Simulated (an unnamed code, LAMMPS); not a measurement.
**Glassy 72SiO2-17Al2O3-6BaO-6ZnO (mol %) (116 atoms): geometry optimisation**

Aim: bring glassy 72SiO2-17Al2O3-6BaO-6ZnO (mol %) (116 atoms) to a nearby minimum of the energy and see what moves.

Main program and level: unnamed code; Kohn-Sham DFT, PBE, PAW (set soft_2), plane waves.

## 1. Set-up

The cell holds 116 atoms: 26 Si, 12 Al, 2 Ba, 2 Zn and 74 O. Its edges and angles: a = 11.782 Å, b = 11.782 Å, c = 11.782 Å, α = 90.0°, β = 90.0°, γ = 90.0°. 116 atoms (26 Si, 12 Al, 2 Ba, 2 Zn, 74 O) placed at random at 2.68 g/cm³, melted at 4000 K for 10 ps at fixed volume with the Morse and Coulomb pair potential with partial charges (Pedone, Malavasi, Menziani, Cormack and Segre, J. Phys. Chem. B 110, 11780 (2006)). Quenched from 4000 K to 300 K at 50 K/ps and fixed volume, held 5 ps.

Limits known from the start: The quench rate of 50 K/ps far exceeds what a furnace or splat quench reaches, so expect more defects and frozen-in strain than in a real sample. The network of bonds at the start is that of the classical potential that made the cell. Only the Γ point is sampled, in a cell whose shortest periodic width is 12 Å. The levels lack spin–orbit coupling, which is large for the heavy elements here.

## 2. Single point at the start

A single point comes first, to see the forces before anything moves.

Contents of input.yaml:

```yaml
crystal:
  lattice:
    - [11.7816, 0.0, 0.0]
    - [0.0, 11.7816, 0.0]
    - [0.0, 0.0, 11.7816]
  atoms:
    - { symbol: Si, position: [0.51714, 0.36808, 0.32553] }
    - { symbol: Si, position: [0.62207, 0.31501, 0.5493] }
    - { symbol: Si, position: [0.85333, 0.79651, 0.44283] }
    - { symbol: Si, position: [0.45713, 0.02582, 0.42016] }
    [... 106 atom lines left out ...]
    - { symbol: O, position: [0.36711, 0.61409, 0.30684] }
    - { symbol: O, position: [0.29999, 0.8745, 0.11984] }
    - { symbol: O, position: [0.66275, 0.05416, 0.00223] }
    - { symbol: O, position: [0.89134, 0.07792, 0.63515] }
    - { symbol: O, position: [0.15543, 0.6608, 0.34088] }
    - { symbol: O, position: [0.01806, 0.42229, 0.42236] }
kpoints:
  mp_grid: { grid: [1, 1, 1] }
hamiltonian:
  xc: pbe
scf:
  occupations: { method: fixed }
output:
  forces: true
  stress: true
  populations: true
  dos:
    method: { smearing: { sigma: 0.08 } }
    de: 0.1
    projected: { site_lists: { Al: [Al], Ba: [Ba], O: [O], Si: [Si], Zn: [Zn] } }
  eigenvalues: true
```

On the command line:

```sh
dft run input.yaml --threads 4 --pin off --max-ram 8192MiB --backend cpu --events-out ev --progress --plain --runs-dir out
```

Elapsed: 26 s, on 4 threads of Arm Neoverse V2, shared host; peak memory 2.3 GiB.

The run gave:

```yaml
free_energy: -83629.7702 eV
free_energy_per_atom: -720.9463 eV/atom
scf_cycles: 10
pressure: 4.177 GPa
r_m_s_force_component: 1.271 eV/Å
longest_force: 5.666 eV/Å
fermi_energy: 3.217 eV
spacing_of_highest_filled_and_lowest_empty_level: 2.86 eV
spilling_of_the_projection: 0.01201
```

The r.m.s. force component of 1.3 eV/Å and the pressure of 4.2 GPa set the starting point.

Length of the force by element:

```
element  coordination  atoms  mean length of the force (eV/Å)  spread  least   most
     Al           all     12                             1.42   0.619  0.431   2.37
     Ba           all      2                            0.735   0.134  0.600  0.869
      O           all     74                             1.77    1.04  0.506   5.67
     Si           all     26                             2.74   0.995   1.12   5.20
     Zn           all      2                            0.664   0.314  0.351  0.978
```

## 3. Relaxation

The atoms are relaxed in the fixed cell, aiming at the force tolerance of the input.

input.yaml, the sections that differ from step 2:

```yaml
output:
  forces: true
relax:
  f_tol: 0.03
  max_steps: 200
# crystal, kpoints, hamiltonian, scf: as in step 2
```

Run time: 4.3 min. Hardware: 4 threads; peak memory 2.1 GiB; 17 min of CPU time.

Relaxation path (22 of 24):

```
step  energy less that of the first step (eV)  largest force component (eV/Å)
   1                                   0.0000                          5.6179
   2                                  -3.9134                          3.4935
   3                                  -7.1138                          0.6818
   4                                  -7.6431                          0.5744
   5                                  -7.9509                          0.4764
   6                                  -8.2804                          0.2961
   8                                  -8.4279                          0.2132
   9                                  -8.5035                          0.4785
  10                                  -8.5618                          0.1577
  11                                  -8.5959                          0.1406
  12                                  -8.6104                          0.1075
  13                                  -8.6354                          0.0666
  14                                  -8.6497                          0.1054
  15                                  -8.6420                          0.3495
  16                                  -8.6695                          0.1806
  17                                  -8.6756                          0.1113
  19                                  -8.6798                          0.1042
  20                                  -8.6827                          0.0328
  21                                  -8.6839                          0.0310
  22                                  -8.6844                          0.0579
  23                                  -8.6849                          0.0084
  24                                  -8.6849                          0.0084
```

Relaxation step 15 was tried and not accepted.

The atoms that moved most (Å):

```
atom      dx      dy      dz  length
Ba39   0.818  -0.352  -0.136   0.901
O100   0.354  -0.145  -0.740   0.833
Ba40   0.177   0.152  -0.529   0.578
Al32   0.317  -0.236  -0.401   0.563
O102  -0.395   0.201   0.342   0.560
 O67  -0.382   0.105   0.229   0.458
Zn41  -0.340  -0.286   0.081   0.452
 O87  -0.024  -0.397  -0.199   0.445
```

The relaxation changed the energy by -74.9 meV/atom, and atoms moved by 0.27 Å r.m.s., 0.90 Å at most.

## 4. Local order after relaxation

Bonds before and after, by the cutoffs listed below:

```
pair  bonds before  bonds after  mean before (Å)  mean after (Å)  spread before (Å)  spread after (Å)
O-Si           104          104            1.623           1.639              0.054             0.035
O-Al            47           48            1.760           1.785              0.088             0.085
O-Ba            13           17            3.019           2.896              0.177             0.168
O-Zn             6            6            2.041           2.015              0.118             0.116
```

Density 2.68 g/cm³, 14.10 Å³ an atom.

Pair distribution functions g(r), in bins of 0.2 Å:

```
r (Å)  total   O-O   O-Si  O-Al  O-Ba  O-Zn  Si-Si
 1.50   0.35  0.00   1.23  0.00  0.00  0.00   0.00
 1.70   4.42  0.00  11.86  7.79  0.00  0.00   0.00
 1.90   0.45  0.00   0.00  2.96  0.00  2.50   0.00
 2.10   0.14  0.00   0.00  0.36  0.00  4.05   0.00
 2.30   0.03  0.00   0.00  0.00  0.00  1.56   0.00
 2.50   0.34  0.81   0.00  0.00  0.00  0.72   0.00
 2.70   2.09  4.96   0.00  0.00  2.40  0.00   0.25
 2.90   0.85  1.31   0.16  0.08  5.32  0.52   0.67
 3.10   1.06  1.00   0.17  0.53  0.00  1.32   4.20
 3.30   0.87  0.74   0.56  0.80  1.27  0.00   1.47
 3.50   0.76  0.47   1.11  1.25  0.69  0.35   0.00
 3.70   0.95  0.69   1.66  1.01  0.31  0.00   0.00
 3.90   1.07  0.64   1.60  1.83  0.00  1.72   0.39
 4.10   1.14  0.65   1.85  1.21  0.26  2.14   1.28
 4.30   1.08  0.60   1.53  1.94  1.22  0.72   0.82
 4.50   1.02  0.94   1.00  1.31  1.96  1.32   0.77
 4.70   1.03  1.38   0.73  0.66  1.39  1.19   0.87
 4.90   0.98  1.28   0.64  0.46  1.66  0.92   1.36
 5.10   1.01  1.49   0.50  0.53  0.51  1.00   1.41
 5.30   1.08  1.35   0.81  0.57  1.39  1.09   1.73
 5.50   1.04  1.16   0.87  0.82  0.58  0.73   1.33
 5.70   0.99  0.82   1.17  1.01  1.49  0.67   0.95
```

Bonds by pair of elements; cutoffs follow the first minimum of g(r), held within bounds set by covalent radii, and pairs that aren't listed don't count as bonded:

```
pair A-B  cutoff (Å)  bonds  mean length (Å)  spread (Å)  shortest (Å)  B about A  A about B
    O-Si        2.12    104             1.64       0.035          1.58       1.41          4
    O-Al        2.38     48             1.78       0.085          1.67      0.649          4
    O-Ba        3.29     17             2.90       0.168          2.61       0.23        8.5
    O-Zn        2.27      6             2.02       0.116          1.84      0.081          3
```

How many atoms have how many bonded neighbours:

```
element  mean   2   3   4  5  8  9
     Al     4   0   1  10  1  0  0
     Ba   8.5   0   0   0  0  1  1
      O  2.37  48  25   1  0  0  0
     Si     4   0   0  26  0  0  0
     Zn     3   1   0   1  0  0  0
```

Bond angles (no mean is given where the spread exceeds 20°):

```
  angle  count  mean (°)  spread (°)
 O-Si-O    156       109         4.7
 O-Al-O     73       109        13.7
Al-O-Si     44       134        13.8
Si-O-Si     33       144        14.1
```

Oxygen atoms by the number of network formers (Si, P, Ge, B, Al, As, Ga) bound to them:

```
network formers bound to O  O atoms  per cent
                         0        0         0
                         1        2       2.7
                         2       66      89.2
                         3        6       8.1
```

Network units: each former by its oxygen neighbours and how many of them bridge to another former:

```
former  O neighbours  bridging O  atoms
    Si             4           3      1
    Si             4           4     25
    Al             3           3      1
    Al             4           3      1
    Al             4           4      9
    Al             5           5      1
```

Bond length by coordination (bonds to H left out):

```
element  coordination  atoms  mean bond length (Å)
     Al             3      1                  1.70
     Al             4     10                  1.78
     Al             5      1                  1.89
     Ba             8      1                  2.88
     Ba             9      1                  2.91
      O             2     48                  1.66
      O             3     25                  2.00
      O             4      1                  2.14
     Zn             2      1                  1.92
     Zn             4      1                  2.06
```

Rings of the network by King's shortest-path rule, up to 12 atoms, one path for each pair of neighbours; H, halogens, alkali and alkaline-earth atoms are left out, and the last column divides by all other atoms, bonded or not:

```
ring size (atoms)  rings  per network atom
                4      2             0.018
                6      6             0.053
                8     11             0.096
               10     23             0.202
               12     32             0.281
```

First main peaks of g(r), for some of the pairs, lie near 2.7 Å (O-O), 1.6 Å (O-Si), 1.8 Å (O-Al), 2.8 Å (O-Ba), 2.0 Å (O-Zn) and 3.1 Å (Si-Si). With the cutoffs above, 83 % of Al atoms have 4, 50 % of Ba atoms have 8 and as many 9, 65 % of O atoms have 2 and all Si atoms have 4 bonded neighbours. The O-Si-O angle averages 109° with a spread of 5°. Counting bonds to Si and Al alone, not to Zn, 89 % of the oxygens join two of these atoms and 3 % one; 8 % join three. The commonest Si unit has 4 oxygens, 4 of them shared with other formers (25 of 26 atoms). Rings of 12 atoms are the most common (43 % of those counted); sizes run from 4 to 12, where the search stops.

## 5. Single point at the relaxed geometry

One more single point at the end of the walk gives the fuller output and checks the residual forces.

Contents of input.yaml:

```yaml
crystal:
  lattice:
    - [11.7816, 0.0, 0.0]
    - [0.0, 11.7816, 0.0]
    - [0.0, 0.0, 11.7816]
  atoms:
    - { symbol: Si, position: [0.5245, 0.37498, 0.33624] }
    - { symbol: Si, position: [0.63619, 0.3215, 0.55157] }
    - { symbol: Si, position: [0.8352, 0.78901, 0.45473] }
    - { symbol: Si, position: [0.46874, 0.03978, 0.41928] }
    [... 106 atom lines left out ...]
    - { symbol: O, position: [0.35814, 0.63537, 0.32135] }
    - { symbol: O, position: [0.28454, 0.87402, 0.13025] }
    - { symbol: O, position: [0.65154, 0.05567, 0.00631] }
    - { symbol: O, position: [0.90456, 0.07799, 0.64214] }
    - { symbol: O, position: [0.14859, 0.67585, 0.36175] }
    - { symbol: O, position: [0.02218, 0.41806, 0.38753] }
kpoints:
  mp_grid: { grid: [1, 1, 1] }
hamiltonian:
  xc: pbe
scf:
  occupations: { method: fixed }
output:
  forces: true
  stress: true
  populations: true
  dos:
    method: { smearing: { sigma: 0.15 } }
    de: 0.1
    projected: { site_lists: { Al: [Al], Ba: [Ba], O: [O], Si: [Si], Zn: [Zn] } }
  eigenvalues: true
  write_density: true
  write_potential: true
  volumetric_format: npy
```

The job ended after 28 s (4 threads; peak memory 2.3 GiB).

The program notes that the exchange-correlation potential is rough where the density is thin.

Read from the output:

```
free energy                                      : -83638.4550 eV
free energy per atom                             : -721.0212 eV/atom
SCF cycles                                       : 10
pressure                                         : 0.2617 GPa
r.m.s. force component                           : 0.0027 eV/Å
longest force                                    : 0.00964 eV/Å
Fermi energy                                     : 3.238 eV
gap (highest filled to lowest empty level) : 3.336 eV
spilling of the projection                       : 0.01208
```

Löwdin charges by element and coordination (they lack the spilled electrons, 0.065 e an atom on average):

```
element  coordination  atoms  mean charge (e)  spread   least    most
     Al           all     12             1.37  0.0454    1.27    1.44
     Al             3      1             1.44       0    1.44    1.44
     Al             4     10             1.37  0.0325    1.32    1.42
     Al             5      1             1.27       0    1.27    1.27
     Ba           all      2             1.92  0.0182    1.90    1.94
     Ba             8      1             1.90       0    1.90    1.90
     Ba             9      1             1.94       0    1.94    1.94
      O           all     74           -0.824  0.0463   -1.00  -0.763
      O             2     48           -0.812  0.0405   -1.00  -0.768
      O             3     25           -0.844  0.0477  -0.995  -0.763
      O             4      1           -0.902       0  -0.902  -0.902
     Si           all     26             1.74  0.0284    1.67    1.79
     Zn           all      2             1.51  0.0196    1.49    1.53
     Zn             2      1             1.49       0    1.49    1.49
     Zn             4      1             1.53       0    1.53    1.53
```

Density of states as counts of states in windows of 1 eV (from the Fermi level), total and the larger projections:

```
from (eV)  to (eV)  total   O p  Si p  Zn d
      -10       -9    9.1   6.0   0.4   0.0
       -9       -8   15.8  10.7   1.0   0.0
       -8       -7   20.5  14.5   1.9   0.2
       -7       -6   38.6  27.4   4.9   2.7
       -6       -5   57.7  35.2   5.3  12.7
       -5       -4   47.9  37.0   3.9   2.1
       -4       -3   70.2  61.0   2.9   0.9
       -3       -2   84.0  76.9   2.1   0.7
       -2       -1   90.1  85.2   1.2   0.4
       -1        0   27.0  25.8   0.2   0.1
        0        1    2.0   1.9   0.0   0.0
        1        3    0.0   0.0   0.0   0.0
        3        4    2.7   0.2   0.1   0.0
        4        5    3.7   0.5   0.2   0.0
```

With fixed occupations the program's Fermi level is the highest filled level; weight inside the gap is the broadening of levels at its edges.

Between -26 and -10 eV lie 165 more states.

The levels nearest the highest filled one (over half full), pooled over k-points and spins:

```
level less the highest filled one (eV)  occupation
                                -0.662           2
                                -0.561           2
                                -0.491           2
                                -0.374           2
                               -0.0516           2
                                     0           2
                                  3.34           0
                                  4.02           0
                                  4.52           0
                                  5.08           0
                                  5.17           0
                                  5.33           0
```

Mean Löwdin charges: Al +1.37, Ba +1.92, O -0.82, Si +1.74, Zn +1.51 e (they miss 1.2 % of the electrons, so they add up to more than the cell's charge).

## 6. Results

| Property | Result |
| --- | --- |
| energy change in the relaxation | -74.87 meV/atom |
| r.m.s. displacement | 0.27 Å |
| largest displacement | 0.901 Å |
| free energy per atom | -721.0212 eV/atom |
| pressure | 0.2617 GPa |
| r.m.s. force component | 0.0027 eV/Å |
| gap (highest filled to lowest empty level) | 3.336 eV |
| wall time of the 3 DFT runs | 5.2 min |

**Reading.** Relaxation lowers the energy by 74.9 meV/atom and moves atoms by 0.27 Å r.m.s.; the r.m.s. force component goes from 1.3 to 0.0027 eV/Å, the pressure goes from 4.2 to 0.26 GPa, and the gap from 2.86 to 3.34 eV. By the final cutoffs 2 of 170 bonded pairs parted and 7 joined. First to last step the energy falls by 8.685 eV; the largest move, 0.90 Å, is that of Ba39. The O-Ba bonds change most in mean length: from 3.019 Å (spread 0.177) to 2.896 Å (spread 0.168), and their number from 13 to 17. With the cutoffs above, 83 % of Al atoms have 4, 50 % of Ba atoms have 8 and as many 9, 65 % of O atoms have 2 and all Si atoms have 4 bonded neighbours. Counting bonds to Si and Al alone, not to Zn, 89 % of the oxygens join two of these atoms and 3 % one; 8 % join three. Between filled and empty levels lie 3.34 eV (at Γ alone); a semilocal functional tends to put such gaps too low. In a disordered cell it changes from sample to sample, and tail or defect levels can set it.

Caveats: The network of bonds at the start is that of the classical potential that made the cell; in DFT 2 of its 170 bonded pairs passed out of the cutoffs and 7 came within them.

[Logs are printed without paths, hosts, clocks, repeated set-up lines and the standing remarks that a program may print on its own settings, such as how far it seeks lower states.]

[Hosts, paths, dates, database ids (printed as entryN), source tags and the programs' standing remarks are cut or masked in the printed files.]
